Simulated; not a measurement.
ZnS (F-43m): how ε∞ follows the gap

The empty bands of ZnS (F-43m) are shifted up rigidly by Δ, and ε∞ is computed for each shift.

Symmetry: F-43m, No. 216, cubic system. Conventional cell: a = 5.404 Å, b = 5.404 Å, c = 5.404 Å, α = 90.00°, β = 90.00°, γ = 90.00°. Zn on site c is surrounded by 4 S at 2.34 Å. Around S on site a lie 4 Zn at 2.34 Å.

Method: PBE, independent particles, k-mesh 8×8×8 with interpolation inside its cells, Gaussian parameter 0.1 eV.

Launch of the response step: `dft run input.yaml --threads 4 --pin off --max-ram 8192MiB --backend cpu --events-out ev --progress --plain --runs-dir out`. The series took 47 s in all, on 4 threads of Intel(R) Xeon(R) Processor @ 2.50GHz (Skylake/Cascade Lake) (shared host).

```
Δ (eV)     ε∞
  0.00  6.304
  0.40  5.971
  0.80  5.682
  1.20  5.428
  1.60  5.203
  2.00      ?
```

With one effective transition at E₀ and fixed dipole strength, ε∞ − 1 = A/(E₀ + Δ), so 1/(ε∞ − 1) is linear in Δ.

Working, on the rows shown:

| x = Δ (eV) | y = 1/(ε∞ − 1) |
| --- | --- |
| 0 | 0.188537 |
| 0.4 | 0.201167 |
| 0.8 | 0.213584 |
| 1.2 | 0.225836 |
| 1.6 | 0.237925 |

Means: x̄ = 0.8, ȳ = 0.21341. Σ(x − x̄)(y − ȳ) = 0.04938, Σ(x − x̄)² = 1.6. Slope = 0.04938 / 1.6 = 0.03086; intercept = ȳ − slope · x̄ = 0.18872. Turned back into ε∞, the line misses the rows shown by at most 0.0052.

**Question.** What does the fit predict for the withheld row, and how well does it do?

**Answer.** At x = 2 the line gives y = 0.25044, that is 4.993. The run gave 5.002, so the extrapolation is off by 0.0091, 0.7 % of the range in the table.

Refitted with all rows, the slope is 0.03066 and the intercept 0.18883. These give E₀ = intercept/slope = 6.2 eV, far above the least direct gap of 2.11 eV: most of the screening comes from transitions well over the edge. Over the first step ε∞ falls by 13 % per eV. The cell comes from an older database entry, whose edges can be off by a per cent or so. Excitons are left out and so are local fields; PBE gaps are as a rule too small.

[Logs are printed without paths, hosts, clocks, repeated set-up lines and the standing remarks that a program may print on its own settings, such as how far it seeks lower states.]
